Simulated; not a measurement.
# Charge state +1 of Al_N in AlN (F-43m)

One charge state (+1) of a antisite in AlN (F-43m), run in a cell of 54 host atoms with 1 N taken out and 1 Al put in.

Main program and level: unnamed code; plane-wave PAW DFT, r2SCAN; relaxation and single points of a defect supercell at fixed charge in a uniform background.

**1. Starting point**

The cell holds 54 atoms: 28 Al and 26 N. Cell: a = 9.270 Å, b = 9.270 Å, c = 9.270 Å, α = 60.0°, β = 60.0°, γ = 60.0°. It derives from AlN (space group F-43m). Nearest the centre at fractional (0.417, 0.417, 0.417): Al28 at 0.00 Å, Al27 at 1.89 Å, Al45 at 1.89 Å, Al33 at 1.89 Å, Al29 at 1.89 Å, N40 at 3.09 Å, N44 at 3.09 Å, N34 at 3.09 Å. The cell carries charge +1.

As a file:

```xyz
54
Lattice="0.0000 6.5546 6.5546 6.5546 0.0000 6.5546 6.5546 6.5546 0.0000" Properties=species:S:1:pos:R:3 pbc="T T T"
Al    0.0000    0.0000    0.0000
N     1.0924    1.0924    1.0924
Al    2.1849    2.1849    0.0000
N     3.2773    3.2773    1.0924
Al    4.3698    4.3698    0.0000
N     5.4622    5.4622    1.0924
Al    2.1849    0.0000    2.1849
N     3.2773    1.0924    3.2773
Al    4.3698    2.1849    2.1849
N     5.4622    3.2773    3.2773
Al    6.5546    4.3698    2.1849
N     7.6471    5.4622    3.2773
Al    4.3698    0.0000    4.3698
N     5.4622    1.0924    5.4622
Al    6.5546    2.1849    4.3698
N     7.6471    3.2773    5.4622
Al    8.7395    4.3698    4.3698
N     9.8320    5.4622    5.4622
Al    0.0000    2.1849    2.1849
N     1.0924    3.2773    3.2773
Al    2.1849    4.3698    2.1849
N     3.2773    5.4622    3.2773
Al    4.3698    6.5546    2.1849
N     5.4622    7.6471    3.2773
Al    2.1849    2.1849    4.3698
N     3.2773    3.2773    5.4622
Al    4.3698    4.3698    4.3698
Al    5.4622    5.4622    5.4622
Al    6.5546    6.5546    4.3698
N     7.6471    7.6471    5.4622
Al    4.3698    2.1849    6.5546
N     5.4622    3.2773    7.6471
Al    6.5546    4.3698    6.5546
N     7.6471    5.4622    7.6471
Al    8.7395    6.5546    6.5546
N     9.8320    7.6471    7.6471
Al    0.0000    4.3698    4.3698
N     1.0924    5.4622    5.4622
Al    2.1849    6.5546    4.3698
N     3.2773    7.6471    5.4622
Al    4.3698    8.7395    4.3698
N     5.4622    9.8320    5.4622
Al    2.1849    4.3698    6.5546
N     3.2773    5.4622    7.6471
Al    4.3698    6.5546    6.5546
N     5.4622    7.6471    7.6471
Al    6.5546    8.7395    6.5546
N     7.6471    9.8320    7.6471
Al    4.3698    4.3698    8.7395
N     5.4622    5.4622    9.8320
Al    6.5546    6.5546    8.7395
N     7.6471    7.6471    9.8320
Al    8.7395    8.7395    8.7395
N     9.8320    9.8320    9.8320
```

Screening for the image-charge correction: ε∞ = 4.64, ε0 = 8.52, computed on the host (DFPT, PBEsol, on the r2SCAN cell), and a cell off the functional's own equilibrium shifts the ionic part.

The cell's shortest repeat is 9.3 Å.

Spin is on, and the cell's moment is fixed at 1 μB.

**2. Geometry, r2SCAN**

Random displacements of about 0.05 Å break the site symmetry at the start, so that the relaxation can reach a distorted minimum if there is one. Forces are taken at one point at (¼, ¼, ¼). The cell holds 1 electron fewer than the neutral one, with a uniform background that keeps it neutral on the whole. The electron count is odd, so at least one spin is unpaired; this run locks the moment at 1 μB.

The input, qp1_M1.relax/input.yaml:

```yaml
crystal:
  lattice:
    - [0.0, 2.18487925, 2.18487925]
    - [2.18487925, 0.0, 2.18487925]
    - [2.18487925, 2.18487925, 0.0]
  atoms:
    - { symbol: Al, position: [0.0, 0.0, 0.0] }
    - { symbol: "N", position: [0.25, 0.25, 0.25] }
  supercell: [3, 3, 3]
  defects: [{ substitution: { at: 27, symbol: Al } }]
total_charge: 1
basis:
  ecutwfc: 500
  xc_grid: 2
hamiltonian:
  xc: r2scan
kpoints:
  mp_grid: { grid: [1, 1, 1], shift: [0.25, 0.25, 0.25] }
magnetization:
  spin_polarized: true
  initial_magnetization: 1
  spin_locking: { lock_magnetization: hard }
scf:
  occupations: { method: fixed }
  max_iter: 80
output:
  forces: true
  charged_corrections: { epsilon: 4.64, static_epsilon: 8.52 }
relax:
  f_tol: 0.02
  max_steps: 80
  random_displacement: { amplitude: 0.05, seed: 9924 }
checkpoint:
  write: "../qp1_M1.relax.run"
  compress: false
  write_wavefunctions: true
  write_every: 100000
```

On the command line:

```sh
$ dft run input.yaml --threads 4 --pin off --max-ram 7536MiB --backend cpu --events-out ev --progress --plain --runs-dir out
```

Numbers of over 12 decimals in the logs are rounded to 6 here.

What it wrote:

```text
[... repeated set-up lines and file paths are left out, and long positions are rounded to six places ...]
Warning: This run holds its total moment fixed (magnetization.spin_locking.lock_magnetization: hard) and mixes its density by anderson or broyden (scf.mixing.algorithm, typed or taken by auto). [...]
Engine: dft, aarch64-unknown-linux-gnu
Pseudopotentials: kind: paw
Pseudopotential: Al, paw, valence charge 3, recommended cutoff 500 eV (meta_gga), Al.paw
Pseudopotential: N, paw, valence charge 5, recommended cutoff 500 eV (meta_gga), N.paw
Functional definition: r2SCAN
  parameter k0 = 0.174
  parameter k1 = 0.065
  parameter a1 = 4.9479
  exchange = r2scan_x(k0 = k0, k1 = k1, a1 = a1)
  correlation = r2scan_c
Crystal: 54 atoms, lattice volume = 563.217 Å³
Basis set: ecut = 500 eV, 14331 PW (Γ), exchange–correlation on 144×144×144 points (8 copies of the dense FFT grid, shifted against one another)
Bands: 161, of which v1, the nominal top of the filled ones, is band 107 counted from 1 (106 counted from 0)
Symmetry: 1 space group operations
k-points: 1
Non-local potential: Al, projectors of the file, l = 0: 2, l = 1: 2, l = 2: 1
Non-local potential: N, projectors of the file, l = 0: 2, l = 1: 2, l = 2: 1
PAW form: soft (Blöchl's): semilocal exchange-correlation on the pseudo side does not see the compensation charge
PAW frozen core: Al, regenerated for the run's functional (the file was generated under x = pbe(κ = 0.804, μ = 0.219515), c = pbe(β = 0.066725))
PAW frozen core: N, regenerated for the run's functional (the file was generated under x = pbe(κ = 0.804, μ = 0.219515), c = pbe(β = 0.066725))
PAW one-centre angular grid: Al, 302 points (default); XC on 160 Gauss nodes
PAW one-centre angular grid: N, 302 points (default); XC on 160 Gauss nodes
Initial density: superposition of atomic densities (chi_scale 0.1, normalization cell, long waves kept (reshape's long-wave potential 0.30 eV rms))
Starting moments: Σ|m| = 1 μB on 54 of 54 sites
Initial wavefunctions: pseudopotential atomic-orbital guess
Functional: x = r2scan, c = r2scan; τ floored in thin density (d = 2e-4 eV/Å³)
SCF iter   1: F=—  HF=-25236.082885 eV  |F-HF|=—  |Δ(HF+E_count)|=         —  Δρ=6.77e-2 (↑6.77e-2 ↓6.74e-2)  dr2=1.27e2  dr2_τ=3.75e0  dr2_m=9.66e-2  M=1.000 μB ∫|m|=1.011 μB  β_m=1.20  ethr=3.10e-3  ⟨swp⟩=5.0  Hψ=1072  notcnv=0  defer=100
preconditioner: auto → Resta (q_TF=auto, 2.320 Å⁻¹)  ε∞=3.3  [insulator: Δε(μ)=0.037 eV  Ē_g=14.916 eV  n_scr=112 (ndim 8)  ℏωp=22.8 eV  f_vac=0.000  ε∞_Penn≈3.3]
spin=Collinear: Resta preconditioning applied to the charge; magnetization (m = ρ↑ − ρ↓) channel mixes plain (no charge-response kernel on spin).
SCF iter   2: F=—  HF=-25211.568596 eV  |F-HF|=—  |Δ(HF+E_count)|=    2.45e1  Δρ=3.51e-2 (↑3.51e-2 ↓3.50e-2)  dr2=3.54e1  dr2_τ=3.17e-1  dr2_m=3.87e-3  M=1.000 μB ∫|m|=1.195 μB  β_m=1.20  ethr=3.10e-3  ⟨swp⟩=3.0  Hψ=565  notcnv=0  defer=104  κ⁻¹=1.0e0(r=1)
SCF iter   3: F=—  HF=-25207.303497 eV  |F-HF|=—  |Δ(HF+E_count)|=    4.27e0  Δρ=1.95e-2 (↑1.95e-2 ↓1.88e-2)  dr2=7.01e0  dr2_τ=6.03e-2  dr2_m=1.53e-2  M=1.000 μB ∫|m|=1.504 μB  β_m=1.20  ethr=3.10e-3  ⟨swp⟩=3.0  Hψ=446  notcnv=0  defer=104  κ⁻¹=1.0e-1(r=2)
SCF iter   4: F=—  HF=-25207.700152 eV  |F-HF|=—  |Δ(HF+E_count)|=   3.97e-1  Δρ=1.38e-2 (↑1.38e-2 ↓1.35e-2)  dr2=2.48e0  dr2_τ=4.08e-2  dr2_m=4.07e-2  M=1.000 μB ∫|m|=2.077 μB  β_m=1.20  ethr=3.10e-3  ⟨swp⟩=2.0  Hψ=343  notcnv=0  defer=104  κ⁻¹=4.1e-2(r=3)
SCF iter   5: F=—  HF=-25208.140468 eV  |F-HF|=—  |Δ(HF+E_count)|=   4.40e-1  Δρ=7.80e-3 (↑7.79e-3 ↓7.80e-3)  dr2=6.95e-1  dr2_τ=1.10e-2  dr2_m=3.21e-3  M=1.000 μB ∫|m|=2.445 μB  β_m=1.20  ethr=1.17e-3  ⟨swp⟩=3.0  Hψ=393  notcnv=0  defer=105  κ⁻¹=8.4e-3(r=4)
SCF iter   6: F=—  HF=-25208.211463 eV  |F-HF|=—  |Δ(HF+E_count)|=   7.10e-2  Δρ=2.85e-3 (↑2.85e-3 ↓2.77e-3)  dr2=1.09e-1  dr2_τ=1.69e-3  dr2_m=4.27e-3  M=1.000 μB ∫|m|=2.503 μB  β_m=1.20  ethr=3.26e-4  ⟨swp⟩=3.0  Hψ=446  notcnv=0  defer=105  κ⁻¹=1.2e-3(r=5)
SCF iter   7: F=—  HF=-25208.254458 eV  |F-HF|=—  |Δ(HF+E_count)|=   4.30e-2  Δρ=8.71e-4 (↑8.71e-4 ↓7.82e-4)  dr2=1.21e-2  dr2_τ=1.78e-4  dr2_m=4.33e-4  M=1.000 μB ∫|m|=2.414 μB  β_m=1.20  ethr=5.10e-5  ⟨swp⟩=3.5  Hψ=474  notcnv=0  defer=105  κ⁻¹=1.9e-4(r=6)
SCF iter   8: F=—  HF=-25208.258112 eV  |F-HF|=—  |Δ(HF+E_count)|=   3.65e-3  Δρ=6.03e-4 (↑6.03e-4 ↓5.27e-4)  dr2=4.65e-3  dr2_τ=5.92e-5  dr2_m=3.20e-4  M=1.000 μB ∫|m|=2.418 μB  β_m=1.20  ethr=5.68e-6  ⟨swp⟩=3.0  Hψ=452  notcnv=0  defer=105  κ⁻¹=1.8e-5(r=7)
SCF iter   9: F=—  HF=-25208.262484 eV  |F-HF|=—  |Δ(HF+E_count)|=   4.37e-3  Δρ=3.71e-4 (↑3.71e-4 ↓2.72e-4)  dr2=1.00e-3  dr2_τ=1.44e-5  dr2_m=2.59e-4  M=1.000 μB ∫|m|=2.438 μB  β_m=1.20  ethr=2.19e-6  ⟨swp⟩=3.0  Hψ=653  notcnv=0  defer=105  κ⁻¹=4.1e-6(r=8)
SCF iter  10: F=—  HF=-25208.266549 eV  |F-HF|=—  |Δ(HF+E_count)|=   4.06e-3  Δρ=2.88e-4 (↑2.88e-4 ↓2.09e-4)  dr2=4.18e-4  dr2_τ=8.82e-6  dr2_m=2.44e-4  M=1.000 μB ∫|m|=2.442 μB  β_m=1.20  ethr=4.71e-7  ⟨swp⟩=3.0  Hψ=606  notcnv=0  defer=105  κ⁻¹=3.6e-6(r=8)
SCF iter  11: F=—  HF=-25208.270037 eV  |F-HF|=—  |Δ(HF+E_count)|=   3.49e-3  Δρ=2.74e-4 (↑2.74e-4 ↓2.07e-4)  dr2=3.40e-4  dr2_τ=7.59e-6  dr2_m=2.41e-4  M=1.000 μB ∫|m|=2.440 μB  β_m=1.20  ethr=1.96e-7  ⟨swp⟩=3.0  Hψ=606  notcnv=0  defer=105  κ⁻¹=3.1e-6(r=8)
SCF iter  12: F=—  HF=-25208.271766 eV  |F-HF|=—  |Δ(HF+E_count)|=   1.73e-3  Δρ=2.70e-4 (↑2.70e-4 ↓2.08e-4)  dr2=3.39e-4  dr2_τ=7.41e-6  dr2_m=2.37e-4  M=1.000 μB ∫|m|=2.439 μB  β_m=1.20  ethr=1.60e-7  ⟨swp⟩=3.0  Hψ=602  notcnv=0  defer=105  κ⁻¹=1.4e-6(r=8)
SCF iter  13: F=—  HF=-25208.273622 eV  |F-HF|=—  |Δ(HF+E_count)|=   1.86e-3  Δρ=2.67e-4 (↑2.67e-4 ↓2.04e-4)  dr2=3.32e-4  dr2_τ=7.19e-6  dr2_m=2.31e-4  M=1.000 μB ∫|m|=2.436 μB  β_m=1.20  ethr=1.59e-7  ⟨swp⟩=3.0  Hψ=604  notcnv=0  defer=105  κ⁻¹=1.0e-6(r=8)
SCF iter  14: F=—  HF=-25208.284350 eV  |F-HF|=—  |Δ(HF+E_count)|=   1.07e-2  Δρ=2.64e-4 (↑2.54e-4 ↓2.64e-4)  dr2=5.14e-4  dr2_τ=1.12e-5  dr2_m=2.70e-4  M=1.000 μB ∫|m|=2.420 μB  β_m=1.20  ethr=1.56e-7  ⟨swp⟩=4.0  Hψ=824  notcnv=0  defer=105  κ⁻¹=4.9e-6(r=8)
SCF iter  15: F=—  HF=-25208.286077 eV  |F-HF|=—  |Δ(HF+E_count)|=   1.73e-3  Δρ=2.28e-4 (↑2.24e-4 ↓2.28e-4)  dr2=3.34e-4  dr2_τ=7.82e-6  dr2_m=2.05e-4  M=1.000 μB ∫|m|=2.409 μB  β_m=1.20  ethr=1.56e-7  ⟨swp⟩=3.0  Hψ=711  notcnv=0  defer=105  κ⁻¹=6.8e-5(r=8)
SCF iter  16: F=—  HF=-25208.289175 eV  |F-HF|=—  |Δ(HF+E_count)|=   3.10e-3  Δρ=1.87e-4 (↑1.81e-4 ↓1.87e-4)  dr2=2.16e-4  dr2_τ=5.36e-6  dr2_m=1.30e-4  M=1.000 μB ∫|m|=2.385 μB  β_m=1.20  ethr=1.56e-7  ⟨swp⟩=3.0  Hψ=606  notcnv=0  defer=105  κ⁻¹=1.4e-4(r=8)
[...]
SCF iter   4: F=—  HF=-25218.082535 eV  |F-HF|=—  |Δ(HF+E_count)|=   2.07e-4  Δρ=2.42e-5 (↑2.09e-5 ↓2.42e-5)  dr2=7.81e-6  dr2_τ=6.56e-8  dr2_m=4.00e-7  M=1.000 μB ∫|m|=2.365 μB  β_m=1.20  ethr=2.88e-8  ⟨swp⟩=2.0  Hψ=384  notcnv=0  defer=99  κ⁻¹=1.1e-2(r=3)
SCF iter   5: F=—  HF=-25218.082543 eV  |F-HF|=—  |Δ(HF+E_count)|=   7.61e-6  Δρ=1.20e-5 (↑1.20e-5 ↓1.19e-5)  dr2=2.33e-6  dr2_τ=1.17e-8  dr2_m=2.06e-7  M=1.000 μB ∫|m|=2.365 μB  β_m=1.20  ethr=3.67e-9  ⟨swp⟩=3.0  Hψ=597  notcnv=0  defer=99  κ⁻¹=2.5e-3(r=4)
SCF iter   6: F=—  HF=-25218.082546 eV  |F-HF|=—  |Δ(HF+E_count)|=   3.41e-6  Δρ=8.17e-6 (↑7.74e-6 ↓8.17e-6)  dr2=9.74e-7  dr2_τ=5.39e-9  dr2_m=1.27e-7  M=1.000 μB ∫|m|=2.365 μB  β_m=1.20  ethr=1.09e-9  ⟨swp⟩=3.0  Hψ=597  notcnv=0  defer=99  κ⁻¹=1.3e-3(r=5)
SCF iter   7: F=—  HF=-25218.082549 eV  |F-HF|=—  |Δ(HF+E_count)|=   3.04e-6  Δρ=5.02e-6 (↑5.00e-6 ↓5.02e-6)  dr2=3.49e-7  dr2_τ=2.04e-9  dr2_m=6.31e-8  M=1.000 μB ∫|m|=2.365 μB  β_m=1.20  ethr=4.57e-10  ⟨swp⟩=3.0  Hψ=597  notcnv=0  defer=99  κ⁻¹=1.3e-4(r=6)
SCF iter   8: F=—  HF=-25218.082551 eV  |F-HF|=—  |Δ(HF+E_count)|=   1.91e-6  Δρ=3.41e-6 (↑3.41e-6 ↓3.08e-6)  dr2=1.42e-7  dr2_τ=9.67e-10  dr2_m=2.47e-8  M=1.000 μB ∫|m|=2.365 μB  β_m=1.20  ethr=1.64e-10  ⟨swp⟩=3.0  Hψ=597  notcnv=0  defer=99  κ⁻¹=2.8e-5(r=7)
SCF iter   9: F=—  HF=-25218.082552 eV  |F-HF|=—  |Δ(HF+E_count)|=   9.62e-7  Δρ=1.72e-6 (↑1.72e-6 ↓1.54e-6)  dr2=3.76e-8  dr2_τ=3.07e-10  dr2_m=5.24e-9  M=1.000 μB ∫|m|=2.365 μB  β_m=1.20  ethr=4.69e-11  ⟨swp⟩=5.0  Hψ=999  notcnv=0  κ⁻¹=1.3e-5(r=8)
SCF iter  10: F=-25218.082553 eV  HF=-25218.082553 eV  |F-HF|=5.71e-9  |Δ(HF+E_count)|=   2.15e-7  Δρ=8.78e-7 (↑8.78e-7 ↓8.22e-7)  dr2=1.18e-8  dr2_τ=9.78e-11  dr2_m=9.02e-10  M=1.000 μB ∫|m|=2.365 μB  ethr=1.76e-11  ⟨swp⟩=4.5  Hψ=918  notcnv=0
SCF 9 converged in 10 iterations: F = -25218.082553 eV  dr2 = 1.18e-8
relax step   9: F+E_penalty+E_count = -25218.08255255 eV  Δ(F+E_penalty+E_count) = -2.171e-4 eV  max|allowed force component| = 5.718e-3 eV/Å  Δτ_max = 0.0091 Å  (10 SCF iters, accepted)
NSCF: frozen V_eff on 1 k-points
the band table was solved once a step of the walk had ended and its energy, with any forces and stress, was formed, with the checks that follow a solve (1911 applications of the Hamiltonian). They found nothing against the state; [...]
iter 1 solved again at ethr=5.55e-12 eV; its pass at ethr=3.10e-3 eV (dr2=1.18e-8 eV) is discarded
SCF iter   1: F=—  HF=-25218.082553 eV  |F-HF|=—  |Δ(HF+E_count)|=         —  Δρ=8.78e-7 (↑8.78e-7 ↓8.22e-7)  dr2=1.18e-8  dr2_τ=9.78e-11  dr2_m=9.02e-10  M=1.000 μB ∫|m|=2.365 μB  β_m=1.20  ethr=5.55e-12  ⟨swp⟩=1.0  Hψ=900  notcnv=0
SCF iter   2: F=-25218.082553 eV  HF=-25218.082553 eV  |F-HF|=4.26e-9  |Δ(HF+E_count)|=   9.23e-9  Δρ=7.15e-7 (↑7.15e-7 ↓6.70e-7)  dr2=7.81e-9  dr2_τ=5.43e-11  dr2_m=6.77e-10  M=1.000 μB ∫|m|=2.365 μB  ethr=5.55e-12  ⟨swp⟩=3.0  Hψ=704  notcnv=0
SCF 10 converged in 2 iterations: F = -25218.082553 eV  dr2 = 7.81e-9
NSCF: frozen V_eff on 1 k-points
the band table was solved once a step of the walk had ended and its energy, with any forces and stress, was formed, with the checks that follow a solve (1270 applications of the Hamiltonian). They found nothing against the state; [...]
SCF converged after 2 iterations
Stability not checked: this state was not tested for a lower state beside it, because the mixer in use, unlike msr1, does not test its closes by its own steps (another_mixer; see scf.mixing.algorithm and scf.lower_state_search)
Magnetization: 1.0000 μB (107.0000 up, 106.0000 down)
Absolute magnetization: 2.3967 μB (∫|ρ↑−ρ↓|, with the PAW one-centre terms)
Spin contamination: 0.9576 ħ² per cell (⟨S²⟩ above its minimum at these occupations)
Per-site moments (μB) at R_I (Å): [(4.0994834229727386e-5, 0.779155), (-0.000808646, 0.778332), (-6.54616274750497e-5, 0.764371), [... 51 left out ...]
Free energy (F): -25218.082553 eV
Harris-Foulkes:  -25218.082553 eV  (|F-HF|=4.26e-9)
Internal energy: -25218.082553 eV  (E = F + TS)
E sigma→0 (E₀):  -25218.082553 eV
Fermi energy:    9.395059 (↑ 9.325127, ↓ 9.395059) eV
--- Per-component energies (eV) ---
  E_band       = 346.509532
  E_kinetic    = 4241.587830
  E_local      = -5996.380465  (includes V_loc(G=0)·N_el)
  E_nonlocal   = 1438.399164
  E_hartree    = 2137.321394
  E_xc         = -2642.008672
  E_vxc        = -3156.753707  (∫ρ·V_xc dr)
  E_paw        = -16615.096088  (= ΣΔE_a)
  E_vpaw       = -623.245461  (= ΣTr[D̂ρ^β])
  E_aug_tail   = 0.000436  (compensation charges beyond the density's cutoff)
  E_vtau       = 168.258948  (kinetic-family band-sum trace: ∫τ·v_τ [+ j·A + Jᵃ·Aᵃ] dr)
  E_ewald      = -7779.454447
  E_core_change = -2.451705  (= ΣΔE_core)
  E_smearing   = -0.000000  (= −TS)
  E_closure    = 0.000000  (closes the sum)
  E_deformation_potential = 17.445949  (in the stress; not in F)
  Σ components = -25218.082553   (vs F -25218.082553, Δ=0.00e0)
--- Forces (eV/Å), atoms counted from 1 ---
  atom   1  Al    -0.00149290    -0.00171445    -0.00096851
  atom   2  N     -0.00287683    -0.00218781     0.00135663
  [... 7 atoms left out ...]
  atom  10  N     -0.00080165     0.00064132    -0.00166535
  [... 11 atoms left out ...]
  atom  22  N      0.00011438     0.00103612    -0.00115557
  [... 4 atoms left out ...]
  atom  27  Al    -0.00356861    -0.00364624    -0.00243834
  atom  28  Al    -0.00393770     0.00056432    -0.00170036
  atom  29  Al     0.00391220    -0.00230153    -0.00240301
  atom  30  N     -0.00478707    -0.00206528     0.00001763
  [... 1 atom left out ...]
  atom  32  N     -0.00123698    -0.00443634     0.00029345
  atom  33  Al    -0.00164551     0.00467177    -0.00055488
  atom  34  N      0.00364531    -0.00305353     0.00101489
  [... 10 atoms left out ...]
  atom  45  Al     0.00337858    -0.00408257    -0.00322871
  [... 9 atoms left out ...]
  max |Σ_I F_I| component: 6.62e-2 eV/Å
--- Charged-cell corrections in eV (Makov–Payne, q = +1.000 e, ε = 8.520) ---
  F (periodic)     = -25218.082553  (uncorrected; the corrections below are reported, never added to it)
  E_corr1          = +0.295549  (monopole, q²α_M/2εL)
  F Makov-Payne    = -25217.787003  (F + E_corr1; no measured alignment; for a localised charge, not one spread in a band: unchecked)
  no potential alignment in this run, which stands beside a crystal: run the host's input off dft write-host-input, and read the two finished runs by dft place-levels (neither reads a slab, a wire or a sheet, whose cell leaves a vacuum)
--- Band table (eV) ---
  k-point 0 ↑: bands = ["-8.8695", "-8.1478", "-7.8134", "-7.8109", [... 153 left out ...] "18.4759", "18.5178", "18.6739", "18.7117"]
  k-point 0 ↓: bands = ["-8.8532", "-8.1302", "-7.8011", "-7.7738", [... 153 left out ...] "18.5251", "18.5335", "18.7137", "18.7411"]
--- Relaxed structure (9 steps of the walk, 7 accepted, 0 SCFs on fresh bases) ---
  F+E_penalty+E_count = -25218.08255255 eV   max|allowed force component| = 5.718e-3 eV/Å
  atoms:
    - { symbol: Al, position: [-0.000711, -0.000697, -0.001207] }
    - { symbol: N, position: [0.083227, 0.083472, 0.082957] }
    [... 7 atoms left out ...]
    - { symbol: N, position: [0.075311, 0.417225, 0.416688] }
    [... 11 atoms left out ...]
    - { symbol: N, position: [0.416733, 0.075537, 0.416419] }
    [... 4 atoms left out ...]
    - { symbol: Al, position: [0.316484, 0.317173, 0.316798] }
    - { symbol: Al, position: [0.416615, 0.416736, 0.415735] }
    - { symbol: Al, position: [0.318744, 0.314272, 0.717582] }
    - { symbol: N, position: [0.417640, 0.417187, 0.756007] }
    [... 1 atom left out ...]
    - { symbol: N, position: [0.417956, 0.756093, 0.074288] }
    - { symbol: Al, position: [0.318366, 0.718476, 0.313793] }
    - { symbol: N, position: [0.417611, 0.756474, 0.416688] }
    [... 10 atoms left out ...]
    - { symbol: Al, position: [0.719723, 0.317772, 0.317352] }
    [... 9 atoms left out ...]
```

The job ended after 5.6 min (4 threads of Arm Neoverse V1, shared host; peak memory 1.8 GiB; 22 min of CPU time).

Relaxation path:

| step | energy less that of the first step (eV) | largest force component (eV/Å) |
| --- | --- | --- |
| 1 | 0.0000 | 8.4071 |
| 2 | -7.0075 | 3.6470 |
| 3 | -9.7134 | 0.5306 |
| 4 | -9.6740 | 0.7602 |
| 5 | -9.7798 | 0.1067 |
| 6 | -9.7570 | 0.2606 |
| 7 | -9.7847 | 0.0356 |
| 8 | -9.7852 | 0.0306 |
| 9 | -9.7854 | 0.0057 |

Relaxation steps 4, 6 were tried and not accepted.

The atoms that moved most (Å, from the sites as typed, ahead of the random displacement, the mean shift of all atoms taken out):

| atom | dx | dy | dz | length |
| --- | --- | --- | --- | --- |
| Al45 | -0.203 | 0.246 | 0.245 | 0.402 |
| Al33 | 0.216 | -0.224 | 0.241 | 0.393 |
| Al29 | 0.213 | 0.241 | -0.221 | 0.390 |
| Al27 | -0.210 | -0.216 | -0.217 | 0.372 |
| N46 | 0.023 | 0.059 | 0.059 | 0.087 |
| N10 | 0.008 | -0.050 | -0.050 | 0.071 |
| N22 | -0.049 | 0.001 | -0.051 | 0.071 |
| N24 | -0.016 | 0.048 | -0.049 | 0.070 |

The largest force component ends at 0.0057 eV/Å, within the tolerance of 0.02 eV/Å. The energy fell by 9.79 eV, counted from the randomly displaced start.

Neighbours of Al28 at the end:

| atom | distance (Å) |
| --- | --- |
| Al27 | 2.260 |
| Al33 | 2.284 |
| Al29 | 2.285 |
| Al45 | 2.294 |
| N44 | 3.133 |
| N40 | 3.135 |
| N16 | 3.139 |
| N12 | 3.139 |
| N32 | 3.155 |
| N26 | 3.156 |
| N10 | 3.157 |
| N34 | 3.158 |
| N22 | 3.159 |
| N24 | 3.161 |
| N30 | 3.161 |
| N46 | 3.177 |

(Part 1 of 2 ends here.)

[Logs are printed without paths, hosts, clocks, repeated set-up lines and the standing remarks that a program may print on its own settings, such as how far it seeks lower states.]

[Hosts, paths, dates, database ids (printed as entryN), source tags and the programs' standing remarks are cut or masked in the printed files.]

[A defect's name tells the site on which it was built; relaxed atoms can leave that site.]

[For some hosts the program warned that the k-mesh of the response run may be too coarse for force constants and the static dielectric constant; such warnings are not shown here.]
